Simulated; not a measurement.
# V_P (site 2) (−1) in a 64-atom cell of NaP (P2_12_12_1), part 2 of 2

How does the lattice of NaP (P2_12_12_1) respond to V_P (site 2) at charge −1, and which states lie at the filling edge? The model is a cell of 64 host atoms with 1 P taken out.

Plane-wave PAW DFT, PBEsol; relaxation and single points of a defect supercell at fixed charge in a uniform background.

So far: The starting structure; Relaxing the atoms, PBEsol.

### 3. Single point on the relaxed structure

Level of this step: plane-wave PAW DFT, PBEsol; single point of a charged defect supercell on the structure relaxed with PBEsol.

This run also reports how far each state near the gap is spread.

qm1.point/input.yaml

```yaml
crystal:
  checkpoint: "../qm1.relax.run"
  host: checkpoint
total_charge: -1
basis:
  ecutwfc: 420
  xc_grid: 2
hamiltonian:
  xc: pbesol
kpoints:
  mp_grid: { grid: [1, 1, 1] }
scf:
  occupations: { method: fixed }
  max_iter: 100
output:
  forces: true
  eigenvalues: true
  charged_corrections:
    epsilon: [10.88, 7.25, 7.2]
    static_epsilon: [16.23, 16.62, 12.17]
    defect_position: [0.46861, 0.48174, 0.33376]
  eigenstates: { localisation: true }
  populations: true
  band_densities: [{ bands: [v1, v1] }, { bands: [c1, c1] }]
  write_density: true
  write_potential: true
  volumetric_format: npy
checkpoint:
  read: "../qm1.relax.run"
  write: "../qm1.point.run"
  compress: false
  write_wavefunctions: false
  write_every: 100000
```

The run is started by

```sh
> dft run input.yaml --threads 4 --pin off --max-ram 6594MiB --backend cpu --events-out ev --progress --plain --runs-dir out
```

Numbers of over 12 decimals in the logs are rounded to 6 here.

What it wrote:

```text
[...]
crystal.checkpoint: the structure is that of <dir>, a `relax` run, at its step 7: its result, under pbesol at a charge of -1 e; 63 atoms read, 0 with a starting moment; crystal.structure_sha256 for this input is
[...]
Crystal: 63 atoms, lattice volume = 1350.513 Å³
Basis set: ecut = 420 eV, 26439 PW (Γ), exchange–correlation on 180×180×180 points (8 copies of the dense FFT grid, shifted against one another)
Bands: 285, of which v1, the nominal top of the filled ones, is band 222 counted from 1 (221 counted from 0)
Symmetry: 1 space group operations
[...]
k-points: 1
[...]
Stability of the state it starts from, as read at its close in the unpolarized treatment: not read negative (Ritz values of 1 − χ₀K, real part plus size of imaginary part, from 1.0 to 1.2, by its mixing steps under no symmetry)
[...]
SCF iter   1: F=—  HF=-70187.136779 eV  |F-HF|=—  |Δ(HF+E_count)|=         —  Δρ=4.92e-7  dr2=6.50e-9  ethr=4.63e-12  ⟨swp⟩=3.0  Hψ=690  notcnv=0
[...]
SCF iter   2: F=-70187.136779 eV  HF=-70187.136779 eV  |F-HF|=9.90e-10  |Δ(HF+E_count)|=  9.90e-10  Δρ=2.92e-7  dr2=1.82e-9  ethr=1.47e-12  ⟨swp⟩=8.0  Hψ=1229  notcnv=0
SCF 1 converged in 2 iterations: F = -70187.136779 eV  dr2 = 1.82e-9
[...]
SCF converged after 2 iterations
Free energy (F): -70187.136779 eV
[...]
Internal energy: -70187.136779 eV  (E = F + TS)
E sigma→0 (E₀):  -70187.136779 eV
Fermi energy:    5.168053 eV
[...]
--- Forces (eV/Å), atoms counted from 1 ---
  atom   1  Na    -0.00103643     0.00145615    -0.00015891
  atom   2  Na     0.00112786    -0.00029245     0.00191946
  atom   3  Na    -0.00369330    -0.00078330     0.00168695
  atom   4  Na     0.00206589     0.00097730     0.00067706
  atom   5  Na    -0.00136698     0.00101913    -0.00218959
  [... 3 atoms left out ...]
  atom   9  Na     0.00143810    -0.00323834     0.00064006
  [... 9 atoms left out ...]
  atom  19  Na     0.00167164    -0.00388860     0.00207408
  [... 2 atoms left out ...]
  atom  22  Na     0.00038506    -0.00146289     0.00105174
  [... 1 atom left out ...]
  atom  24  Na     0.00126801    -0.00023531    -0.00116661
  [... 7 atoms left out ...]
  atom  32  Na     0.00049834     0.00038176     0.00036445
  [... 1 atom left out ...]
  atom  34  P     -0.00244596     0.00170858     0.00126833
  [... 2 atoms left out ...]
  atom  37  P      0.00805183     0.00303142     0.00256531
  [... 26 atoms left out ...]
  max |Σ_I F_I| component: 1.14e-5 eV/Å
[...]
F Makov-Payne    = n/a  (the rows are of the electrons' constant alone; dft place-levels tells what screens the charge)
[...]
--- Band table (eV) ---
[...]
--- Löwdin populations: 63 sites ---
  site symbol       q [e]
     0     Na      8.3908
     1     Na      8.3947
     2     Na      8.4283
     3     Na      8.4282
     4     Na      8.3798
  [... 3 atoms left out ...]
     8     Na      8.3883
  [... 9 atoms left out ...]
    18     Na      8.3831
  [... 2 atoms left out ...]
    21     Na      8.3913
  [... 1 atom left out ...]
    23     Na      8.3813
  [... 7 atoms left out ...]
    31     Na      8.3676
  [... 1 atom left out ...]
    33      P      6.0012
  [... 2 atoms left out ...]
    36      P      6.0043
  [... 26 atoms left out ...]
  spilling = 0.006988 (of n_electrons = 444.000000)
--- Band densities, each state counted as filled ---
  window                                       electrons  max residual (eV)  cut levels
  bands: [v1, v1]                               2.000000             2.6e-9           0
  bands: [c1, c1]                               2.000000             3.1e-4           0
```

It took 7.8 s on 4 threads of Arm Neoverse V2, shared host; peak memory 1.5 GiB; 29 s of CPU time.

States next to the filling edge at the first k-point, on the run's own zero (eigenstates.tsv). The participation number counts the atoms that a state is spread over, of 63; bands count from 0.

```csv
spin,band,energy (eV),occupation,participation,largest share on,share
both,216,4.159,2.00,25.8,P60,0.10
both,217,4.245,2.00,29.1,P49,0.10
both,218,4.285,2.00,32.1,P34,0.10
both,219,4.577,2.00,20.8,P37,0.13
both,220,4.668,2.00,31.0,P34,0.10
both,221,5.168,2.00,11.3,P34,0.19
both,222,5.788,0.00,53.9,P62,0.03
both,223,6.171,0.00,40.6,Na32,0.06
both,224,6.253,0.00,48.4,Na11,0.04
both,225,6.323,0.00,47.0,Na32,0.04
both,226,6.435,0.00,40.5,P36,0.05
```

Under PBEsol at the zone centre alone, the highest filled state is spread over 11 of 63 atoms, and the lowest empty one, 0.62 eV above it, is spread over 54 of 63 atoms.

Valence electrons by atom (Löwdin), nearest atoms first, with the excess over far atoms of the same element, which can also hold differences between inequivalent host sites (the log counts sites from 0):

```csv
atom,distance from the centre (Å),electrons,excess
P37,2.35,6.004,0.470
Na19,2.45,8.383,-0.007
P34,2.45,6.001,0.467
Na22,2.79,8.391,0.001
Na3,3.03,8.428,0.038
Na4,3.07,8.428,0.038
Na32,3.13,8.368,-0.023
Na5,3.32,8.380,-0.010
```

Smooth density of the highest filled band in the bc plane at fractional x = 0.469, through the centre, with atoms of Na and P within 0.45 Å of it.

Ten steps, logarithmic in the rise over the least value, from '0' (0.00 × 1e-2 Å⁻³) to '9' (9.66 × 1e-2 Å⁻³), each cell a mean:
```
3443210000000000000001221000000000002
5543100000000000000112321000000000024
5431000000000000001122210000000000134
1000000011100000001111000000000000011
2100000111000000000000112100000001333
2100001100122110000012344332100123443
0000000013432100011245666543110112211
0000000024421001333578887642000000000
0000000123100002335799986310000000000
0000000110000011356899752110000000000
0000000001111112234566765321000000000
0000000011100000257999864311000000000
0000100000000013689998643210000000000
0012210000000135677765321000000000000
0122211000000234444321000000000000000
1122110000121011110000000000000000000
1111110000110011111100000000000000000
0000000000012333322110000000111000000
0000000001233443321100000002221000000
0000000012233332210000000012210000000
0112221112222211000000000000000000000
2344321111100000000000000000000000001
3332100000000000000000000000000000012
1111000000000000000000000000000000001
```
Columns run along b (13.0 Å), rows up along c (13.0 Å). Atoms in or near the plane, at fractional coordinates: Na at (0.28, 0.07), Na at (0.44, 0.66), Na at (0.95, 0.18), Na at (0.30, 0.34), Na at (0.77, 0.87), P at (0.04, 0.03), P at (0.55, 0.55), P at (0.21, 0.67), P at (0.70, 0.17), P at (0.99, 0.84).

Smooth density of the lowest empty band in the bc plane at fractional x = 0.469, through the centre, with atoms of Na and P within 0.45 Å of it.

Ten steps, logarithmic in the rise over the least value, from '0' (0.00 × 1e-2 Å⁻³) to '9' (1.75 × 1e-2 Å⁻³), each cell a mean:
```
3443100000001233334568874577666554211
2222111000013444445678744666655544333
4443211000135665445555235665443455565
2332111001467765433210244443434555653
1111111102566643110002233322334444333
1001223321344210000011111112332112443
0012356653321100100001233201100134432
0023678867754212200146776521002333321
0135798788764322102579998631111222210
0135777777655432104789997421000111110
0012333455655543213445664100000111111
2345664256665555556642210000000122222
4678873466666666777642100000001234444
6788743566666667776542211000023455555
6666335566554566665432110000145666555
4431245554564455543221110001357765544
1012445543543444322111111001466654322
0133444433334322100001122331233210000
1233333333332100000001346775543210000
1221111111100000000013578877875431332
1013432100000000000024688789865432321
1456764200000011000024666777665543321
3458863101100011110001232356666554311
3577631000000112222235675256666554312
```
Columns run along b (13.0 Å), rows up along c (13.0 Å). Atoms in or near the plane, at fractional coordinates: Na at (0.28, 0.07), Na at (0.44, 0.66), Na at (0.95, 0.18), Na at (0.30, 0.34), Na at (0.77, 0.87), P at (0.04, 0.03), P at (0.55, 0.55), P at (0.21, 0.67), P at (0.70, 0.17), P at (0.99, 0.84).

Valence density in the bc plane at fractional x = 0.469, through the centre, with atoms of Na and P within 0.45 Å of it. It is the smooth field of the valence electrons, not physical close to the nuclei.

Ten steps, logarithmic in the rise over the least value, from '0' (0 e/Å³) to '9' (15 e/Å³), each cell a mean:
```
3332110122100000000012333321000001123
3332110000000100000112333211011001123
3332100000111110000122222112443101233
1332100001121110000111110036762012331
3321000011221100000000000146520013332
2100000122221100022100000122100122332
0000012233321102676200011100000112111
0000123323321148985111222110000110000
0001233233210157741123332110011100000
0012333332100122112333332111332000000
0012233321100000123312331112320000000
0011233321000001133333210011100000000
0012333321000001223321100000000000000
0123333210000001111110000000000000000
1122221000244210000000000000011110000
0111100004787300000000000000111110000
0000000037874000000000000011222110000
3100000124410000000000000122322100023
5100000010000000000000011233332101688
3001111100000000000000123323321016998
1122222100001000000001233223211026762
2333331101353100000001233332110012111
3323321026873100000011233332100000012
3233210147741000000001233332100000123
```
Columns run along b (13.0 Å), rows up along c (13.0 Å). Atoms in or near the plane, at fractional coordinates: Na at (0.28, 0.07), Na at (0.44, 0.66), Na at (0.95, 0.18), Na at (0.30, 0.34), Na at (0.77, 0.87), P at (0.04, 0.03), P at (0.55, 0.55), P at (0.21, 0.67), P at (0.70, 0.17), P at (0.99, 0.84).

### 4. A faulty input

The same state is set up once more, with less care.

qm1.try0/input.yaml

```yaml
crystal:
  lattice:
    - [-5.604331, 5.98992854, 10.05757802]
    - [5.604331, -5.98992854, 10.05757802]
    - [5.604331, 5.98992854, -10.05757802]
  atoms:
    - { symbol: Na, position: [0.02329762, 0.27438304, 0.58167306] }
    - { symbol: Na, position: [0.02802239, 0.7737443, 0.08630091] }
    - { symbol: Na, position: [0.50659525, 0.28344133, 0.06583525] }
    - { symbol: Na, position: [0.53812272, 0.78518521, 0.62284903] }
    - { symbol: Na, position: [0.22442808, 0.33254965, 0.2523266] }
[... 3 atom lines left out ...]
    - { symbol: Na, position: [0.28413141, 0.46241032, 0.97496005] }
[... 9 atom lines left out ...]
    - { symbol: Na, position: [0.49680028, 0.29566995, 0.34456252] }
[... 2 atom lines left out ...]
    - { symbol: Na, position: [0.25024926, 0.58676854, 0.26435521] }
[... 1 atom line left out ...]
    - { symbol: Na, position: [0.72644561, 0.59637803, 0.75032822] }
[... 7 atom lines left out ...]
    - { symbol: Na, position: [0.6621935, 0.65889494, 0.39755594] }
[... 1 atom line left out ...]
    - { symbol: P, position: [0.45333581, 0.55409896, 0.54932491] }
[... 2 atom lines left out ...]
    - { symbol: P, position: [0.28794995, 0.31734073, 0.0645037] }
[... 14 atom lines left out ...]
    - { symbol: P, position: [0.26558481, 0.11394366, -0.0030668] }
    - { symbol: P, position: [0.2753072, 0.62594592, 0.52306723] }
[... 9 atom lines left out ...]
    - { symbol: P, position: [0.89412601, 0.63429069, 0.41256811] }
  host:
    repeats: [1, 1, 1]
    atoms:
      - { symbol: Na, position: [0.02462326, 0.2807292, 0.58828732] }
      - { symbol: Na, position: [0.02462326, 0.7807292, 0.08828732] }
      # ... 62 more atoms of the perfect host
total_charge: -1
basis:
  ecutwfc: 420
  xc_grid: 2
hamiltonian:
  xc: pbe96
kpoints:
  mp_grid: { grid: [1, 1, 1] }
scf:
  occupations: { method: fixed }
  max_iter: 80
output:
  forces: true
  eigenvalues: true
  charged_corrections:
    epsilon: [10.88, 7.25, 7.2]
    static_epsilon: [16.23, 16.62, 12.17]
    defect_position: [0.46861, 0.48174, 0.33376]
```

What it wrote:

```text
Error: YAML parse error: error: line 142 column 7: hamiltonian.xc: unknown variant `pbe96`, expected one of `lda`, `lda-pw`, `pw92`, `pbe`, `pbesol`, `rpbe`, `revpbe`, `blyp`, `pbe0`, `revpbe0`, `b3lyp`, `b3lyp5`, `hse06`, `wpbeh`, `hiss`, `lc_wpbe`, [...]
   --> <input>:142:7
    |
140 |   xc_grid: 2
141 | hamiltonian:
142 |   xc: pbe96
    |       ^ hamiltonian.xc: unknown variant `pbe96`, expected one of `lda`, `lda-pw`, `pw92`, `pbe`, `pbesol`, `rpbe`, `revpbe`, `blyp`, `pbe0`, `revpbe0`, `b3lyp`, `b3lyp5`, `hse06`, `wpbeh`, `hiss`, `lc_wpbe`, `cam_b3lyp`, `hf`, `r2scan`, `r2scanh`, [...]
143 | kpoints:
144 |   mp_grid: { grid: [1, 1, 1] }
    |
```

It took 0.01 s on 4 threads; peak memory 0.13 GiB.

The program refused the input before any cycle.

The program's message: “Error: YAML parse error: error: line 142 column 7: hamiltonian.xc: unknown variant `pbe96`, expected one of `lda`, `lda-pw`, `pw92`, `pbe`, `pbesol`, `rpbe`, `revpbe`, `blyp`, `pbe0`, `revpbe0`, `b3ly …”

The fault put into the input: an unknown functional.

What was changed: hamiltonian.xc = "pbe96" (was "pbesol").

### 5. What came out

| Quantity | Value |
| --- | --- |
| charge | −1 |
| total moment | none, the run has no spin polarisation |
| energy gained in the first finished relaxation of this state as set up | 0.59 eV, from the randomly displaced start |
| largest displacement from the ideal sites | 0.53 Å |
| atoms nearest to the centre | P 2.35, Na 2.45, P 2.45, Na 2.79, Na 3.03, Na 3.07 Å |
| highest filled state at the first k-point | spread over 11 of 63 atoms |
| lowest empty state at the first k-point | 0.62 eV above it, spread over 54 of 63 atoms |

What this shows: At charge −1 the cell relaxes by 0.59 eV from its start (a figure that depends in part on that start) in its first finished relaxation; after the last one (PBEsol) atoms stand up to 0.53 Å from the ideal sites; at the first k-point the highest filled state is spread over 11 of 63 atoms and the lowest empty one lies 0.62 eV above it. The energy fell by 0.593 eV from the randomly displaced start; against the sites as typed, Na19 ends farthest off, by 0.53 Å, once the mean shift is taken out. Filled and empty levels lie under 1 eV apart, and no spin-polarised run was made, so a triplet could lie lower. What this leaves open: sampling at the zone centre alone can move energies of charged and open-shell states by tenths of an eV or more in cells of this size; PBEsol makes the gap too small and tends to spread out bound carriers.

[Logs are printed without paths, hosts, clocks, repeated set-up lines and the standing remarks that a program may print on its own settings, such as how far it seeks lower states.]

[Hosts, paths, dates, database ids (printed as entryN), source tags and the programs' standing remarks are cut or masked in the printed files.]

[A defect's name tells the site on which it was built; relaxed atoms can leave that site.]

[For some hosts the program warned that the k-mesh of the response run may be too coarse for force constants and the static dielectric constant; such warnings are not shown here.]
